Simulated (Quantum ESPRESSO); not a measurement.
**CrPdO2: which magnetic order is lowest**

Wanted: the moments of CrPdO2 and the energy of each order that was tried.

Main program and level: Quantum ESPRESSO 7.5; PBE; plane waves with GBRV 1.5 PBE potentials, no spin-orbit coupling.

**Measured values to reproduce.**

For PdCrO2, delafossite (NaCl-flux-grown single crystal, zero field, 2 K), “Magnetic structure of the conductive triangular-lattice antiferromagnet PdCrO2” (2014, arxiv:1403.2804) gives, by single-crystal neutron diffraction, magnetic refinement: moment (ordered moment per Cr, 120-degree structure models (3) and (4)) 2.2 μB [model-dependent refined moment; no uncertainty given; coplanar and non-coplanar models …].

Report form: the programs' logs are mostly left out.

**1. The structure**

Symmetry: R-3m, No. 166, trigonal system. The conventional cell has a = 2.944 Å, b = 2.944 Å, c = 18.058 Å, α = 90.00°, β = 90.00°, γ = 120.00°. Nearest to Cr lie 6 O at 1.97 Å. Nearest to Pd lie 2 O at 2.01 Å. Nearest to O lie 3 Cr at 1.97 Å and 1 Pd at 2.01 Å. Farther neighbours and most contacts between anions are not listed.

The cell comes from Materials Project 2023-11-01, a database of computed structures, and need not be the stable phase.

**2. Run 1, typed as ferro +**

The signs are those of the starting moments on the seeded atoms, the atoms that are given a moment.

pw.in reads:

```
&CONTROL
  calculation = 'scf'
  prefix = 'pwscf'
  outdir = './tmp'
  pseudo_dir = './pseudo'
  disk_io = 'nowf'
/
&SYSTEM
  ibrav = 0
  celldm(1) = 8
  nat = 4
  ntyp = 3
  ecutwfc = 40
  ecutrho = 280
  nbnd = 31
  occupations = 'smearing'
  smearing = 'fd'
  degauss = 0.00734986
  nspin = 2
  starting_magnetization(1) = 0.2143
  starting_magnetization(2) = 0
  starting_magnetization(3) = 0
/
&ELECTRONS
  conv_thr = 8d-09
  electron_maxstep = 150
  mixing_beta = 0.3
/
ATOMIC_SPECIES
Cr     51.9961 cr_pbe_v1.5.uspp.F.UPF
Pd    106.4200 pd_pbe_v1.4.uspp.F.UPF
O      15.9990 o_pbe_v1.2.uspp.F.UPF
CELL_PARAMETERS alat
   0.3477229035402    0.2007579119502    1.4218766217815
  -0.3477229035402    0.2007579119502    1.4218766217815
   0.0000000000000   -0.4015158239240    1.4218766217815
ATOMIC_POSITIONS crystal
Cr      0.5000000000    0.5000000000    0.5000000000
Pd      0.0000000000    0.0000000000    0.0000000000
O       0.8886740900    0.8886740900    0.8886740900
O       0.1113259100    0.1113259100    0.1113259100
K_POINTS automatic
8 8 8 0 0 0
```

Command:

```
$ OMP_NUM_THREADS=1 mpirun -n 4 pw.x -nk 4 -in pw.in > pw.out
```

Run time: 2.9 min. Hardware: 4 MPI ranks of Arm Neoverse V1, shared host; peak memory 0.5 GiB.

Spin moment in the atom's sphere by atom:

```csv
atom,spin moment in the atom's sphere (μB)
Cr1,2.31
Pd2,0.02
O3,0.00
O4,0.00
```

This step gave:

* smearing term TS: 0.05169 eV
* magnetization: 2.845 μB
* absolute magnetization: 2.936 μB
* final state: ferromagnetic

Spin density in the ac plane of the conventional cell at fractional y = 0.000, with atoms of Cr and Pd and O within 0.2 Å of it.

Values in e/Å³, 24 rows by 14 columns, each cell a mean:
```
0.0 0.0 0.0 0.0 0.0 0.0 0.0 0.0 0.0 0.0 0.0 0.0 0.0 0.0
0.0 0.0 0.0 0.0 0.0 0.0 0.0 0.0 0.0 0.0 0.0 0.0 0.0 0.0
0.0 0.0 0.0 0.0 0.0 0.0 0.0 0.0 0.0 0.0 0.0 0.0 0.0 0.0
0.0 0.0 0.0 0.0 0.1 0.1 0.2 0.2 0.2 0.1 0.1 0.0 0.0 0.0
0.0 0.0 0.0 0.0 0.1 0.1 0.1 0.1 0.1 0.1 0.1 0.0 0.0 0.0
0.0 0.0 0.0 0.0 0.0 0.0 0.0 0.0 0.0 0.0 0.0 0.0 0.0 0.0
0.0 0.0 0.0 0.0 0.0 0.0 0.0 0.0 0.0 0.0 0.0 0.0 0.0 0.0
0.0 0.0 0.0 0.0 0.0 0.0 0.0 0.0 0.0 0.0 0.0 0.0 0.0 0.0
0.0 0.0 0.0 0.0 0.0 0.0 0.0 0.0 0.0 0.0 0.0 0.0 0.0 0.0
0.0 0.0 0.0 0.0 0.0 0.0 0.0 0.0 0.0 0.0 0.0 0.0 0.0 0.0
0.2 0.2 0.1 0.0 0.0 0.0 0.0 0.0 0.0 0.0 0.0 0.1 0.1 0.2
2.7 2.1 1.2 0.4 0.2 0.1 0.0 0.0 0.0 0.1 0.2 0.6 1.3 2.3
2.1 1.5 0.7 0.3 0.1 0.0 0.0 0.0 0.0 0.1 0.1 0.4 0.9 1.7
0.1 0.1 0.1 0.0 0.0 0.0 0.0 0.0 0.0 0.0 0.0 0.0 0.1 0.1
0.0 0.0 0.0 0.0 0.0 0.0 0.0 0.0 0.0 0.0 0.0 0.0 0.0 0.0
0.0 0.0 0.0 0.0 0.0 0.0 0.0 0.0 0.0 0.0 0.0 0.0 0.0 0.0
0.0 0.0 0.0 0.0 0.0 0.0 0.0 0.0 0.0 0.0 0.0 0.0 0.0 0.0
0.0 0.0 0.0 0.0 0.0 0.0 0.0 0.0 0.0 0.0 0.0 0.0 0.0 0.0
0.0 0.0 0.0 0.0 0.0 0.0 0.0 0.0 0.0 0.0 0.0 0.0 0.0 0.0
0.0 0.0 0.0 0.0 0.1 0.1 0.1 0.1 0.1 0.1 0.1 0.0 0.0 0.0
0.0 0.0 0.0 0.0 0.0 0.1 0.2 0.2 0.1 0.1 0.0 0.0 0.0 0.0
0.0 0.0 0.0 0.0 0.0 0.0 0.0 0.0 0.0 0.0 0.0 0.0 0.0 0.0
0.0 0.0 0.0 0.0 0.0 0.0 0.0 0.0 0.0 0.0 0.0 0.0 0.0 0.0
0.0 0.0 0.0 0.0 0.0 0.0 0.0 0.0 0.0 0.0 0.0 0.0 0.0 0.0
```
Columns run along a (2.9 Å), rows up along c (18.1 Å), edges of the conventional cell, whose origin can differ from the input's. Atoms in or near the plane, at fractional coordinates: Cr at (0.00, 0.50), Pd at (0.00, 0.00), O at (0.00, 0.89), O at (0.00, 0.11).

Valence density in the ac plane of the conventional cell at fractional y = 0.000, with atoms of Cr and Pd and O within 0.2 Å of it. It is the smooth field of the valence electrons, not physical close to the nuclei.

Ten steps, logarithmic in the rise over the least value, from '0' (0.05 × 1e0 e/Å³) to '9' (9.88 × 1e0 e/Å³), each cell a mean:
```
88864211235788
55432100012345
98753211124678
65543333333456
11122344432111
00012333322100
00011122211000
11123445443211
11123344432211
00001122211000
33222333332223
99863322234799
99853333334689
22122233322112
00011122211000
11123445443211
11123344432211
00001122211000
00012334332100
11122344432211
77643333333567
88753211124578
55432100012345
69974321235798
```
Columns run along a (2.9 Å), rows up along c (18.1 Å), edges of the conventional cell, whose origin can differ from the input's. Atoms in or near the plane, at fractional coordinates: Cr at (0.00, 0.50), Pd at (0.00, 0.00), O at (0.00, 0.89), O at (0.00, 0.11).

**3. Run 2, typed as antiferro q=(0,1/2,1/2) +−**

The cell is doubled to 8 atoms to hold this order. The wavevector q is in fractions of the reciprocal vectors of the crystal's primitive cell, as the cells of these inputs are built from it; moments change sign between cells as cos(2π q·R).

pw.in reads:

```
&CONTROL
  calculation = 'scf'
  prefix = 'pwscf'
  outdir = './tmp'
  pseudo_dir = './pseudo'
  disk_io = 'nowf'
/
&SYSTEM
  ibrav = 0
  celldm(1) = 8
  nat = 8
  ntyp = 4
  ecutwfc = 40
  ecutrho = 280
  nbnd = 55
  occupations = 'smearing'
  smearing = 'fd'
  degauss = 0.00734986
  nspin = 2
  starting_magnetization(1) = 0.2143
  starting_magnetization(2) = -0.2143
  starting_magnetization(3) = 0
  starting_magnetization(4) = 0
/
&ELECTRONS
  conv_thr = 1.6d-08
  electron_maxstep = 150
  mixing_beta = 0.3
/
ATOMIC_SPECIES
Cr1    51.9961 cr_pbe_v1.5.uspp.F.UPF
Cr2    51.9961 cr_pbe_v1.5.uspp.F.UPF
Pd    106.4200 pd_pbe_v1.4.uspp.F.UPF
O      15.9990 o_pbe_v1.2.uspp.F.UPF
CELL_PARAMETERS alat
   0.3477229035402    0.2007579119502    1.4218766217815
  -0.6954458070804    0.4015158239003    2.8437532435629
  -0.3477229035402   -0.2007579119738    2.8437532435629
ATOMIC_POSITIONS crystal
Cr1     0.5000000000    0.0000000000    0.5000000000
Cr2     0.5000000000    0.5000000000    0.5000000000
Pd      0.0000000000    0.0000000000    0.0000000000
Pd      0.0000000000    0.5000000000    0.0000000000
O       0.8886740900    0.0000000000    0.8886740900
O       0.8886740900    0.5000000000    0.8886740900
O       0.1113259100    0.0000000000    0.1113259100
O       0.1113259100    0.5000000000    0.1113259100
K_POINTS automatic
8 4 8 0 0 0
```

Elapsed: 39 min, on 4 MPI ranks; peak memory 1.9 GiB; 2.6 h of CPU time.

Spin moment in the atom's sphere by atom:

```csv
atom,spin moment in the atom's sphere (μB)
Cr1,2.24
Cr2,-2.24
Pd3,-0.01
Pd4,0.01
O5,0.00
O6,0.00
O7,0.00
O8,0.00
```

This step gave:

```yaml
smearing_term_ts: 0.08820 eV
magnetization: 0 μB
absolute_magnetization: 5.775 μB
final_state: antiferromagnetic
```

Spin density in the ac plane at fractional y = 0.000, with atoms of Cr and Pd and O within 0.2 Å of it.

Ten even steps from '_' (-0.1 e/Å³) to '@' (3.2 e/Å³), each cell a mean:
```
__________________________________
__________________________________
__________________________________
__________________________________
__________________________________
__________________________________
__________________________________
__________________________________
______....________________________
______..::--....__________________
________..--##++==..______________
____________--@@@@##::____________
______________::%%@@##::__________
________________..--++**::________
____________________....--..______
__________________________....____
__________________________________
__________________________________
__________________________________
__________________________________
__________________________________
__________________________________
__________________________________
__________________________________
```
Columns run along a (6.3 Å), rows up along c (12.2 Å). Atoms in or near the plane, at fractional coordinates: Cr at (0.50, 0.50), Pd at (0.00, 0.00), O at (0.89, 0.89), O at (0.11, 0.11).

Valence density in the ac plane at fractional y = 0.000, with atoms of Cr and Pd and O within 0.2 Å of it. It is the smooth field of the valence electrons, not physical close to the nuclei.

Ten even steps from '_' (0 e/Å³) to '@' (13 e/Å³), each cell a mean:
```
..--==..______________..::::..__--
::++##==..______________..====::__
__..--++--________________..==++--
--____......__________________--==
--::____________________________..
__....____________________________
__________________________________
__________________________________
________..________________________
________..==--..__________________
__________--@@@@--________________
____________--@@****..____________
______________..##%%%%::__________
__________________==@@##..________
____________________..----..______
__________________________________
__________________________________
__________________________________
______________________________....
--..__________________________..--
====::__________________..::..__..
..--++--..______________..==++--__
..__::==--..______________..**##++
::--__..::::__________..____..++__
```
Columns run along a (6.3 Å), rows up along c (12.2 Å). Atoms in or near the plane, at fractional coordinates: Cr at (0.50, 0.50), Pd at (0.00, 0.00), O at (0.89, 0.89), O at (0.11, 0.11).

**4. Start 3: antiferro q=(0,0,1/2) +−**

The cell is doubled to 8 atoms to hold this order.

pw.in reads:

```
&CONTROL
  calculation = 'scf'
  prefix = 'pwscf'
  outdir = './tmp'
  pseudo_dir = './pseudo'
  disk_io = 'nowf'
/
&SYSTEM
  ibrav = 0
  celldm(1) = 8
  nat = 8
  ntyp = 4
  ecutwfc = 40
  ecutrho = 280
  nbnd = 55
  occupations = 'smearing'
  smearing = 'fd'
  degauss = 0.00734986
  nspin = 2
  starting_magnetization(1) = 0.2143
  starting_magnetization(2) = -0.2143
  starting_magnetization(3) = 0
  starting_magnetization(4) = 0
/
&ELECTRONS
  conv_thr = 1.6d-08
  electron_maxstep = 150
  mixing_beta = 0.3
/
ATOMIC_SPECIES
Cr1    51.9961 cr_pbe_v1.5.uspp.F.UPF
Cr2    51.9961 cr_pbe_v1.5.uspp.F.UPF
Pd    106.4200 pd_pbe_v1.4.uspp.F.UPF
O      15.9990 o_pbe_v1.2.uspp.F.UPF
CELL_PARAMETERS alat
   0.3477229035402    0.2007579119502    1.4218766217815
  -0.3477229035402    0.2007579119502    1.4218766217815
   0.0000000000000   -0.8030316478479    2.8437532435629
ATOMIC_POSITIONS crystal
Cr1     0.5000000000    0.5000000000    0.2500000000
Cr2     0.5000000000    0.5000000000    0.7500000000
Pd      0.0000000000    0.0000000000    0.0000000000
Pd      0.0000000000    0.0000000000    0.5000000000
O       0.8886740900    0.8886740900    0.4443370450
O       0.8886740900    0.8886740900    0.9443370450
O       0.1113259100    0.1113259100    0.0556629550
O       0.1113259100    0.1113259100    0.5556629550
K_POINTS automatic
8 8 4 0 0 0
```

The job ended after 14 min (4 MPI ranks; peak memory 1.3 GiB).

Spin moment in the atom's sphere by atom:

```csv
atom,spin moment in the atom's sphere (μB)
Cr1,2.24
Cr2,-2.24
Pd3,0.00
Pd4,0.00
O5,-0.01
O6,0.01
O7,-0.01
O8,0.01
```

Read from the output:

- smearing term TS: 0.08544 eV
- magnetization: 0 μB
- absolute magnetization: 5.726 μB
- final state: antiferromagnetic

**5. Run 4, typed as antiferro q=(1/2,1/2,1/2) +−**

The cell is doubled to 8 atoms to hold this order.

pw.in reads:

```
&CONTROL
  calculation = 'scf'
  prefix = 'pwscf'
  outdir = './tmp'
  pseudo_dir = './pseudo'
  disk_io = 'nowf'
/
&SYSTEM
  ibrav = 0
  celldm(1) = 8
  nat = 8
  ntyp = 4
  ecutwfc = 40
  ecutrho = 280
  nbnd = 55
  occupations = 'smearing'
  smearing = 'fd'
  degauss = 0.00734986
  nspin = 2
  starting_magnetization(1) = 0.2143
  starting_magnetization(2) = -0.2143
  starting_magnetization(3) = 0
  starting_magnetization(4) = 0
/
&ELECTRONS
  conv_thr = 1.6d-08
  electron_maxstep = 150
  mixing_beta = 0.3
/
ATOMIC_SPECIES
Cr1    51.9961 cr_pbe_v1.5.uspp.F.UPF
Cr2    51.9961 cr_pbe_v1.5.uspp.F.UPF
Pd    106.4200 pd_pbe_v1.4.uspp.F.UPF
O      15.9990 o_pbe_v1.2.uspp.F.UPF
CELL_PARAMETERS alat
   0.6954458070804    0.4015158239003    2.8437532435629
   0.0000000000000    0.4015158239003    2.8437532435629
   0.3477229035402   -0.2007579119738    2.8437532435629
ATOMIC_POSITIONS crystal
Cr1     0.7500000000    0.5000000000    0.5000000000
Cr2     0.2500000000    0.5000000000    0.5000000000
Pd      0.0000000000    0.0000000000    0.0000000000
Pd      0.5000000000    0.0000000000    0.0000000000
O       0.5556629550    0.8886740900    0.8886740900
O       0.0556629550    0.8886740900    0.8886740900
O       0.9443370450    0.1113259100    0.1113259100
O       0.4443370450    0.1113259100    0.1113259100
K_POINTS automatic
4 8 8 0 0 0
```

The job ended after 31 min (4 MPI ranks; peak memory 2.9 GiB; 2.1 h of CPU time).

This step gave:

```
smearing term TS       : 0.09369 eV
magnetization          : 0 μB
absolute magnetization : 5.789 μB
final state            : antiferromagnetic
largest moment         : 2.292 μB
```

**6. Run 5 (no spin polarisation)**

pw.in reads:

```
&CONTROL
  calculation = 'scf'
  prefix = 'pwscf'
  outdir = './tmp'
  pseudo_dir = './pseudo'
  disk_io = 'nowf'
/
&SYSTEM
  ibrav = 0
  celldm(1) = 8
  nat = 4
  ntyp = 3
  ecutwfc = 40
  ecutrho = 280
  nbnd = 30
  occupations = 'smearing'
  smearing = 'fd'
  degauss = 0.00734986
/
&ELECTRONS
  conv_thr = 8d-09
  electron_maxstep = 150
  mixing_beta = 0.3
/
ATOMIC_SPECIES
Cr     51.9961 cr_pbe_v1.5.uspp.F.UPF
Pd    106.4200 pd_pbe_v1.4.uspp.F.UPF
O      15.9990 o_pbe_v1.2.uspp.F.UPF
CELL_PARAMETERS alat
   0.3477229035402    0.2007579119502    1.4218766217815
  -0.3477229035402    0.2007579119502    1.4218766217815
   0.0000000000000   -0.4015158239240    1.4218766217815
ATOMIC_POSITIONS crystal
Cr      0.5000000000    0.5000000000    0.5000000000
Pd      0.0000000000    0.0000000000    0.0000000000
O       0.8886740900    0.8886740900    0.8886740900
O       0.1113259100    0.1113259100    0.1113259100
K_POINTS automatic
8 8 8 0 0 0
```

Elapsed: 1.9 min, on 4 MPI ranks; peak memory 0.37 GiB.

Numbers from this step:

| Item | Value |
| --- | --- |
| smearing term TS | 0.1798 eV |
| final state | non-magnetic (no spin polarisation) |

**7. Energies of the orders**

An order is kept where moments of 0.15 μB or more survive with the typed signs; meshes match where a doubled cell samples the same k points as the first cell.

Orders:

```csv
start,final state,typed order kept,energy over the lowest (meV a seeded atom),largest site moment (μB),net moment (μB a cell of the first run),mesh matched,CPU time (s)
ferro +,ferromagnetic,yes,44.46,2.305,2.845,yes,688.6
"antiferro q=(0,1/2,1/2) +-",antiferromagnetic,yes,5.277,2.241,0,yes,9333
"antiferro q=(0,0,1/2) +-",antiferromagnetic,yes,0,2.236,0,yes,3453
"antiferro q=(1/2,1/2,1/2) +-",antiferromagnetic,yes,34.96,2.292,0,yes,7491
no spin polarisation,non-magnetic,-,1038,0,0,yes,447.7
```

**8. Summary of results**

```yaml
lowest_state_found: antiferromagnetic (from antiferro q=(0,0,1/2) +-)
largest_site_moment: 2.24 μB
next_state_with_moments: antiferromagnetic, 5.28 meV a seeded atom higher
state_without_moments: 1038 meV a seeded atom higher
```

In words: Forming the moments gains more than four times the spread of the orders, as local moments do. This is the lowest of 5 collinear or spinless starts, no proof of the ground state. A computed site moment is spin alone and hangs on the region that is counted: the program's spheres do not touch and miss the tail of the moment. Measured moments hold any orbital part as well, and belong to the order of the sample, which need not be the order of this run. Energies are free energies at an electronic temperature of 1160 K, which lowers moments and differences where the moments are itinerant. No Hubbard term acts here. In such compounds local and semilocal functionals without one often delocalise the d electrons, and can shrink or lose moments and miss the size, sign and order of the couplings. The smearing term is large for its width, so states at the Fermi level are partly filled: at this level the cell is a metal or has a gap of a few widths at most.

Calculation against experiment:

| quantity | measured | in the sphere |
| --- | --- | --- |
| moment (Cr) (μB) | 2.2 | 2.24 (+1.6 %) |

Measured values from arxiv:1403.2804 (2014).

Verdict: The moment is off by +1.6 %. No cell relaxation is part of this session.

[Logs and program files are shortened in this print: banners, set-up blocks, solver, clock and traceback lines can be left out without a mark of their own.]

[Logs are printed without paths, hosts, clocks, repeated set-up lines and the standing remarks that a program may print on its own settings, such as how far it seeks lower states.]

[Hosts, paths, dates, database ids (printed as entryN), source tags and the programs' standing remarks are cut or masked in the printed files.]

[Where a cell is said to come from a database of computed structures, the database is the Materials Project.]
